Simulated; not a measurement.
**Charge state −2 of O_i (6-fold void) in SiO2 (P3_221)**

Wanted: the geometry of O_i (6-fold void) at charge −2 in SiO2 (P3_221), and the states that it brings. We take a cell of 72 host atoms with 1 O put in.

Method: plane-wave PAW DFT, PBEsol; relaxation and single points of a defect supercell at fixed charge in a uniform background.

This is a report of a sequence of runs, with most program output left out.

## (1) The structure

The cell holds 73 atoms: 24 Si and 49 O. Cell: a = 9.896 Å, b = 9.896 Å, c = 10.882 Å, α = 90.0°, β = 90.0°, γ = 120.0°. It derives from SiO2 (space group P3_221). Nearest the centre at fractional (0.463, 0.173, 0.405): O73 at 0.00 Å, O9 at 2.18 Å, Si3 at 2.18 Å, O17 at 2.19 Å, O40 at 2.19 Å, O23 at 2.19 Å, O7 at 2.37 Å, O43 at 2.63 Å. The cell carries charge −2.

Screening for the image-charge correction: ε∞ = (2.49, 2.49, 2.52), ε0 = (4.63, 4.63, 4.85), from a response run on this crystal (DFPT, PBEsol) at that run's own cell.

The cell's shortest repeat is 9.9 Å.

The total moment is held at 2 μB.

## (2) Relaxing the atoms, PBEsol

Each atom starts 0.05 Å or so off its site in a random direction. Forces are taken at one point at (¼, ¼, ¼). The cell holds 2 electrons more than the neutral one, with a uniform background that keeps it neutral on the whole. The moment is locked at 2 μB to get this spin state; other moments, where tried, are runs of their own.

qm2_M2.relax/input.yaml reads:

```yaml
crystal:
  lattice:
    - [9.89647401, 0.0, 0.0]
    - [-4.94823701, 8.5705979, 0.0]
    - [0.0, 0.0, 10.88248217]
  atoms:
    - { symbol: Si, position: [0.0, 0.23513139, 0.16666667] }
    - { symbol: Si, position: [0.26486861, 0.26486861, 0.0] }
    - { symbol: Si, position: [0.23513139, 0.0, 0.33333333] }
    - { symbol: O, position: [0.07267881, 0.36643258, 0.27399048] }
    - { symbol: O, position: [0.29375378, 0.42732119, 0.44065715] }
    - { symbol: O, position: [0.13356742, 0.20624622, 0.10732382] }
    - { symbol: O, position: [0.20624622, 0.13356742, 0.39267618] }
    - { symbol: O, position: [0.42732119, 0.29375378, 0.05934285] }
    - { symbol: O, position: [0.36643258, 0.07267881, 0.22600952] }
    - { symbol: Si, position: [0.0, 0.23513139, 0.66666667] }
    - { symbol: Si, position: [0.26486861, 0.26486861, 0.5] }
    - { symbol: Si, position: [0.23513139, 0.0, 0.83333333] }
    - { symbol: O, position: [0.07267881, 0.36643258, 0.77399048] }
    - { symbol: O, position: [0.29375378, 0.42732119, 0.94065715] }
    - { symbol: O, position: [0.13356742, 0.20624622, 0.60732382] }
    - { symbol: O, position: [0.20624622, 0.13356742, 0.89267618] }
    - { symbol: O, position: [0.42732119, 0.29375378, 0.55934285] }
    - { symbol: O, position: [0.36643258, 0.07267881, 0.72600952] }
    - { symbol: Si, position: [0.0, 0.73513139, 0.16666667] }
    - { symbol: Si, position: [0.26486861, 0.76486861, 0.0] }
    - { symbol: Si, position: [0.23513139, 0.5, 0.33333333] }
    - { symbol: O, position: [0.07267881, 0.86643258, 0.27399048] }
    - { symbol: O, position: [0.29375378, 0.92732119, 0.44065715] }
    - { symbol: O, position: [0.13356742, 0.70624622, 0.10732382] }
    - { symbol: O, position: [0.20624622, 0.63356742, 0.39267618] }
    - { symbol: O, position: [0.42732119, 0.79375378, 0.05934285] }
    - { symbol: O, position: [0.36643258, 0.57267881, 0.22600952] }
    - { symbol: Si, position: [0.0, 0.73513139, 0.66666667] }
    - { symbol: Si, position: [0.26486861, 0.76486861, 0.5] }
    - { symbol: Si, position: [0.23513139, 0.5, 0.83333333] }
    - { symbol: O, position: [0.07267881, 0.86643258, 0.77399048] }
    - { symbol: O, position: [0.29375378, 0.92732119, 0.94065715] }
    - { symbol: O, position: [0.13356742, 0.70624622, 0.60732382] }
    - { symbol: O, position: [0.20624622, 0.63356742, 0.89267618] }
    - { symbol: O, position: [0.42732119, 0.79375378, 0.55934285] }
    - { symbol: O, position: [0.36643258, 0.57267881, 0.72600952] }
    - { symbol: Si, position: [0.5, 0.23513139, 0.16666667] }
    - { symbol: Si, position: [0.76486861, 0.26486861, 0.0] }
    - { symbol: Si, position: [0.73513139, 0.0, 0.33333333] }
    - { symbol: O, position: [0.57267881, 0.36643258, 0.27399048] }
    - { symbol: O, position: [0.79375378, 0.42732119, 0.44065715] }
    - { symbol: O, position: [0.63356742, 0.20624622, 0.10732382] }
    - { symbol: O, position: [0.70624622, 0.13356742, 0.39267618] }
    - { symbol: O, position: [0.92732119, 0.29375378, 0.05934285] }
    - { symbol: O, position: [0.86643258, 0.07267881, 0.22600952] }
    - { symbol: Si, position: [0.5, 0.23513139, 0.66666667] }
    - { symbol: Si, position: [0.76486861, 0.26486861, 0.5] }
    - { symbol: Si, position: [0.73513139, 0.0, 0.83333333] }
    - { symbol: O, position: [0.57267881, 0.36643258, 0.77399048] }
    - { symbol: O, position: [0.79375378, 0.42732119, 0.94065715] }
    - { symbol: O, position: [0.63356742, 0.20624622, 0.60732382] }
    - { symbol: O, position: [0.70624622, 0.13356742, 0.89267618] }
    - { symbol: O, position: [0.92732119, 0.29375378, 0.55934285] }
    - { symbol: O, position: [0.86643258, 0.07267881, 0.72600952] }
    - { symbol: Si, position: [0.5, 0.73513139, 0.16666667] }
    - { symbol: Si, position: [0.76486861, 0.76486861, 0.0] }
    - { symbol: Si, position: [0.73513139, 0.5, 0.33333333] }
    - { symbol: O, position: [0.57267881, 0.86643258, 0.27399048] }
    - { symbol: O, position: [0.79375378, 0.92732119, 0.44065715] }
    - { symbol: O, position: [0.63356742, 0.70624622, 0.10732382] }
    - { symbol: O, position: [0.70624622, 0.63356742, 0.39267618] }
    - { symbol: O, position: [0.92732119, 0.79375378, 0.05934285] }
    - { symbol: O, position: [0.86643258, 0.57267881, 0.22600952] }
    - { symbol: Si, position: [0.5, 0.73513139, 0.66666667] }
    - { symbol: Si, position: [0.76486861, 0.76486861, 0.5] }
    - { symbol: Si, position: [0.73513139, 0.5, 0.83333333] }
    - { symbol: O, position: [0.57267881, 0.86643258, 0.77399048] }
    - { symbol: O, position: [0.79375378, 0.92732119, 0.94065715] }
    - { symbol: O, position: [0.63356742, 0.70624622, 0.60732382] }
    - { symbol: O, position: [0.70624622, 0.63356742, 0.89267618] }
    - { symbol: O, position: [0.92732119, 0.79375378, 0.55934285] }
    - { symbol: O, position: [0.86643258, 0.57267881, 0.72600952] }
    - { symbol: O, position: [0.462931, 0.173328, 0.405135] }
  host:
    repeats: [2, 2, 2]
    atoms:
      - { symbol: Si, position: [0.0, 0.47026278, 0.33333333] }
      - { symbol: Si, position: [0.52973722, 0.52973722, 0.0] }
      # ... 7 more atoms of the perfect host
total_charge: -2
basis:
  ecutwfc: 420
  xc_grid: 2
hamiltonian:
  xc: pbesol
  pseudopotentials: { kind: paw, paw: { folder: soft_1 }, xc_functional: pbe }
kpoints:
  mp_grid: { grid: [1, 1, 1], shift: [0.25, 0.25, 0.25] }
magnetization:
  spin_polarized: true
  initial_magnetization: 2
  spin_locking: { lock_magnetization: hard }
scf:
  occupations: { method: fixed }
  max_iter: 100
output:
  forces: true
  charged_corrections:
    epsilon: [2.49, 2.49, 2.52]
    static_epsilon: [4.63, 4.63, 4.85]
    defect_position: [0.462931, 0.173328, 0.405135]
relax:
  f_tol: 0.02
  max_steps: 80
  random_displacement: { amplitude: 0.05, seed: 2743 }
checkpoint:
  write: "../qm2_M2.relax.run"
  compress: false
  write_wavefunctions: true
  write_every: 100000
```

Run with:

```sh
$ dft run input.yaml --threads 4 --pin off --max-ram 7536MiB --backend cpu --events-out ev --progress --plain --runs-dir out
```

It took 11 min on 4 threads of Arm Neoverse V1, shared host; peak memory 2.7 GiB.

Step by step (22 of 24):

| step | energy less that of the first step (eV) | largest force component (eV/Å) |
| --- | --- | --- |
| 1 | 0.0000 | 4.3945 |
| 2 | -2.6677 | 2.8942 |
| 3 | -4.9009 | 1.6878 |
| 4 | -5.4506 | 0.5352 |
| 5 | -5.5305 | 0.9672 |
| 6 | -5.5788 | 0.2422 |
| 8 | -5.5732 | 1.3993 |
| 9 | -5.6544 | 0.1389 |
| 10 | -5.6846 | 0.1964 |
| 11 | -5.7268 | 0.2808 |
| 12 | -5.7969 | 0.2078 |
| 13 | -5.8477 | 0.3494 |
| 14 | -5.9066 | 0.2055 |
| 15 | -5.9558 | 0.1825 |
| 16 | -6.0016 | 0.2971 |
| 17 | -6.0578 | 0.5639 |
| 19 | -6.1754 | 0.5550 |
| 20 | -6.2269 | 0.1763 |
| 21 | -6.2329 | 0.1358 |
| 22 | -6.2357 | 0.0427 |
| 23 | -6.2359 | 0.0455 |
| 24 | -6.2361 | 0.0084 |

Relaxation step 8 was tried and not accepted.

The atoms that moved most (Å, from the sites as typed, ahead of the random displacement, the mean shift of all atoms taken out):

| atom | dx | dy | dz | length |
| --- | --- | --- | --- | --- |
| O73 | 0.251 | -0.889 | -1.259 | 1.562 |
| O9 | -0.881 | 0.104 | -0.526 | 1.032 |
| O23 | -0.228 | -0.021 | 0.233 | 0.326 |
| O22 | 0.146 | -0.144 | 0.145 | 0.251 |
| O6 | -0.048 | 0.223 | -0.071 | 0.239 |
| Si37 | -0.135 | -0.143 | 0.068 | 0.208 |
| O8 | 0.079 | 0.169 | -0.036 | 0.190 |
| O33 | 0.078 | -0.091 | 0.136 | 0.181 |

The largest force component ends at 0.0084 eV/Å, within the tolerance of 0.02 eV/Å. The energy fell by 6.24 eV, counted from the randomly displaced start.

Neighbours of O73 at the end:

| atom | distance (Å) |
| --- | --- |
| Si3 | 1.709 |
| Si37 | 1.828 |
| O9 | 2.006 |
| O23 | 2.438 |
| O42 | 2.523 |
| O40 | 2.564 |
| O43 | 2.795 |
| O7 | 2.863 |

Among the atoms that came to bonding distance: Si3–O73 1.71 Å (from 2.18); Si37–O73 1.83 Å (from 2.65).

## (3) Single point

Defect states can disperse in a cell of this size, so the energy is taken again at a 2×2×2 shifted mesh, on the relaxed structure. This run also reports how far each state near the gap is spread, and the spin density at the nuclei.

The sampling is now a 2×2×2 shifted mesh.

qm2_M2.point/input.yaml reads:

```yaml
crystal:
  checkpoint: "../qm2_M2.relax.run"
  host: checkpoint
total_charge: -2
basis:
  ecutwfc: 420
  xc_grid: 2
hamiltonian:
  xc: pbesol
  pseudopotentials: { kind: paw, paw: { folder: soft_1 }, xc_functional: pbe }
kpoints:
  mp_grid: { grid: [2, 2, 2], shift: [0.5, 0.5, 0.5] }
magnetization:
  spin_polarized: true
  initial_magnetization: 2
  spin_locking: { lock_magnetization: hard }
scf:
  occupations: { method: fermi_dirac, width: 0.01 }
  max_iter: 100
output:
  forces: true
  eigenvalues: true
  charged_corrections:
    epsilon: [2.49, 2.49, 2.52]
    static_epsilon: [4.63, 4.63, 4.85]
    defect_position: [0.462931, 0.173328, 0.405135]
  eigenstates: { localisation: true }
  populations: true
  efg: {}
checkpoint:
  read: "../qm2_M2.relax.run"
  write: "../qm2_M2.point.run"
  compress: false
  write_wavefunctions: false
  write_every: 100000
```

The job ended after 2.9 min (4 threads; peak memory 4.9 GiB; 11 min of CPU time).

Under PBEsol at a 2×2×2 shifted mesh the largest force component on this structure is 0.02 eV/Å.

From eigenstates.tsv, first k-point; energies on the run's zero. The participation number counts the atoms that a state is spread over, of 73; bands count from 0.

| spin | band | energy (eV) | occupation | participation | largest share on | share |
| --- | --- | --- | --- | --- | --- | --- |
| down | 189 | 2.287 | 1.00 | 26.1 | O8 | 0.10 |
| down | 190 | 2.369 | 1.00 | 11.3 | O23 | 0.21 |
| down | 191 | 2.412 | 1.00 | 19.0 | O42 | 0.13 |
| down | 192 | 2.624 | 1.00 | 7.8 | O8 | 0.30 |
| down | 193 | 2.778 | 1.00 | 8.3 | O23 | 0.23 |
| down | 194 | 3.002 | 1.00 | 3.6 | O73 | 0.42 |
| down | 195 | 4.783 | 0.00 | 2.5 | O73 | 0.47 |
| down | 196 | 8.861 | 0.00 | 66.1 | O68 | 0.02 |
| down | 197 | 9.490 | 0.00 | 50.0 | O13 | 0.03 |
| down | 198 | 9.624 | 0.00 | 47.8 | O49 | 0.04 |
| down | 199 | 9.727 | 0.00 | 65.2 | O61 | 0.02 |
| up | 191 | 2.357 | 1.00 | 26.1 | O42 | 0.09 |
| up | 192 | 2.561 | 1.00 | 7.5 | O8 | 0.31 |
| up | 193 | 2.623 | 1.00 | 6.7 | O9 | 0.26 |
| up | 194 | 2.750 | 1.00 | 8.3 | O73 | 0.21 |
| up | 195 | 3.281 | 1.00 | 2.9 | O73 | 0.42 |
| up | 196 | 8.793 | 1.00 | 65.8 | O68 | 0.02 |
| up | 197 | 9.423 | 0.00 | 50.0 | O13 | 0.03 |
| up | 198 | 9.560 | 0.00 | 48.2 | O49 | 0.04 |
| up | 199 | 9.666 | 0.00 | 64.9 | O61 | 0.02 |
| up | 200 | 10.099 | 0.00 | 51.8 | O45 | 0.03 |
| up | 201 | 10.272 | 0.00 | 56.6 | O63 | 0.04 |

Under PBEsol at the first k-point of a 2×2×2 shifted mesh, the highest filled state is spin up, spread over 66 of 73 atoms, and the lowest empty one, 4.01 eV below it, is spin down, spread over 2 of 73 atoms.

Löwdin populations of the atoms near the centre, and their excess over far atoms of the same element, which can also hold differences between inequivalent host sites (the log counts sites from 0):

| atom | distance from the centre (Å) | electrons | excess |
| --- | --- | --- | --- |
| O73 | 1.56 | 6.556 | -0.193 |
| Si3 | 2.11 | 2.384 | 0.048 |
| O40 | 2.21 | 6.748 | -0.001 |
| O17 | 2.22 | 6.748 | -0.001 |
| O23 | 2.32 | 6.754 | 0.005 |
| O7 | 2.36 | 6.751 | 0.002 |
| Si37 | 2.56 | 2.383 | 0.047 |
| O51 | 2.69 | 6.748 | -0.001 |

The largest moments in the atoms' spheres: O73 0.42, O9 0.38, O6 0.02, O43 0.01, O23 0.01, O8 0.01 μB.

Contact couplings A = (2/3) μ0 ge μB gN μN ρs / (2S h), for each element's most abundant magnetic isotope:

| atom | isotope | distance from the centre (Å) | contact spin density (e/Å³) | A (MHz) |
| --- | --- | --- | --- | --- |
| Si48 | 29Si | 6.06 | 0.461 | -30.4 |
| Si56 | 29Si | 6.72 | 0.445 | -29.3 |
| O68 | 17O | 7.05 | 0.651 | -29.3 |
| O54 | 17O | 5.74 | 0.623 | -28.0 |
| O69 | 17O | 5.18 | 0.621 | -27.9 |
| O67 | 17O | 5.50 | 0.617 | -27.7 |
| Si64 | 29Si | 5.31 | 0.407 | -26.8 |
| Si65 | 29Si | 5.15 | 0.407 | -26.8 |
| Si10 | 29Si | 5.69 | 0.401 | -26.4 |
| O70 | 17O | 6.67 | 0.580 | -26.0 |

## (4) A variation

The first relaxation is repeated from another random start, with a change in its input.

qm2_M2.try0/input.yaml reads:

```yaml
crystal:
  lattice:
    - [9.89647401, 0.0, 0.0]
    - [-4.94823701, 8.5705979, 0.0]
    - [0.0, 0.0, 10.88248217]
  atoms:
    - { symbol: Si, position: [0.0, 0.23513139, 0.16666667] }
    - { symbol: Si, position: [0.26486861, 0.26486861, 0.0] }
    - { symbol: Si, position: [0.23513139, 0.0, 0.33333333] }
[... 3 atom lines left out ...]
    - { symbol: O, position: [0.20624622, 0.13356742, 0.39267618] }
[... 1 atom line left out ...]
    - { symbol: O, position: [0.36643258, 0.07267881, 0.22600952] }
[... 1 atom line left out ...]
    - { symbol: Si, position: [0.26486861, 0.26486861, 0.5] }
[... 5 atom lines left out ...]
    - { symbol: O, position: [0.42732119, 0.29375378, 0.55934285] }
[... 5 atom lines left out ...]
    - { symbol: O, position: [0.29375378, 0.92732119, 0.44065715] }
[... 13 atom lines left out ...]
    - { symbol: Si, position: [0.5, 0.23513139, 0.16666667] }
[... 2 atom lines left out ...]
    - { symbol: O, position: [0.57267881, 0.36643258, 0.27399048] }
[... 2 atom lines left out ...]
    - { symbol: O, position: [0.70624622, 0.13356742, 0.39267618] }
[... 3 atom lines left out ...]
    - { symbol: Si, position: [0.76486861, 0.26486861, 0.5] }
[... 3 atom lines left out ...]
    - { symbol: O, position: [0.63356742, 0.20624622, 0.60732382] }
[... 21 atom lines left out ...]
    - { symbol: O, position: [0.462931, 0.173328, 0.405135] }
  host:
    repeats: [2, 2, 2]
    atoms:
      - { symbol: Si, position: [0.0, 0.47026278, 0.33333333] }
      - { symbol: Si, position: [0.52973722, 0.52973722, 0.0] }
      # ... 7 more atoms of the perfect host
total_charge: -2
basis:
  ecutwfc: 420
  xc_grid: 2
hamiltonian:
  xc: pbesol
  pseudopotentials: { kind: paw, paw: { folder: soft_1 }, xc_functional: pbe }
kpoints:
  mp_grid: { grid: [1, 1, 1], shift: [0.25, 0.25, 0.25] }
magnetization:
  spin_polarized: true
  initial_magnetization: 2
  spin_locking: { lock_magnetization: hard }
scf:
  occupations: { method: fermi_dirac, width: 0.2 }
  max_iter: 100
output:
  forces: true
  charged_corrections:
    epsilon: [2.49, 2.49, 2.52]
    static_epsilon: [4.63, 4.63, 4.85]
    defect_position: [0.462931, 0.173328, 0.405135]
relax:
  f_tol: 0.02
  max_steps: 40
  random_displacement: { amplitude: 0.05, seed: 2842 }
```

Elapsed: 9.5 min, on 4 threads; peak memory 2.7 GiB; 37 min of CPU time.

The run converged with other settings, drawn as a test and not checked for convergence; the results below rest on the first set.

What was changed: wide smearing.

Its energy stands 0.110 eV below that of the sound run, in free energy, which holds the smearing's entropy term.

## (5) Summary of results

* charge: −2
* total moment: 2.00 μB, locked in the input
* energy over the lowest state of this charge, uncorrected: 3.64 eV
* energy gained in the first finished relaxation of this state as set up: 6.24 eV, from the start as set up
* largest displacement from the places given at the start: 1.56 Å
* neighbours of O73: Si 1.71, Si 1.83, O 2.01, O 2.44, O 2.52, O 2.56 Å
* highest filled state at the first k-point: spin up, spread over 66 of 73 atoms
* lowest empty state at the first k-point: 4.01 eV below it, spin down, spread over 2 of 73 atoms
* largest contact hyperfine coupling: -30 MHz (29Si, Si48)

In words: At charge −2 the cell relaxes by 6.24 eV from its start (a figure that depends in part on that start) in its first finished relaxation; after the last one (PBEsol) atoms stand up to 1.56 Å from the places given at the start; at the first k-point the highest filled state is spread over 66 of 73 atoms and the lowest empty one lies 4.01 eV below it. Another run of this charge, with another spin or start, lies 3.64 eV lower under PBEsol at a 2×2×2 shifted mesh, so this is not the ground state. The energy fell by 6.236 eV from the randomly displaced start; against the sites as typed, O73 ends farthest off, by 1.56 Å, once the mean shift is taken out. O73 ends 1.56 Å from where it was put, so the defect's name tells the start alone. What this leaves open: PBEsol makes the gap too small and tends to spread out bound carriers.

[Logs are printed without paths, hosts, clocks, repeated set-up lines and the standing remarks that a program may print on its own settings, such as how far it seeks lower states.]

[Hosts, paths, dates, database ids (printed as entryN), source tags and the programs' standing remarks are cut or masked in the printed files.]

[A defect's name tells the site on which it was built; relaxed atoms can leave that site.]

[For some hosts the program warned that the k-mesh of the response run may be too coarse for force constants and the static dielectric constant; such warnings are not shown here.]
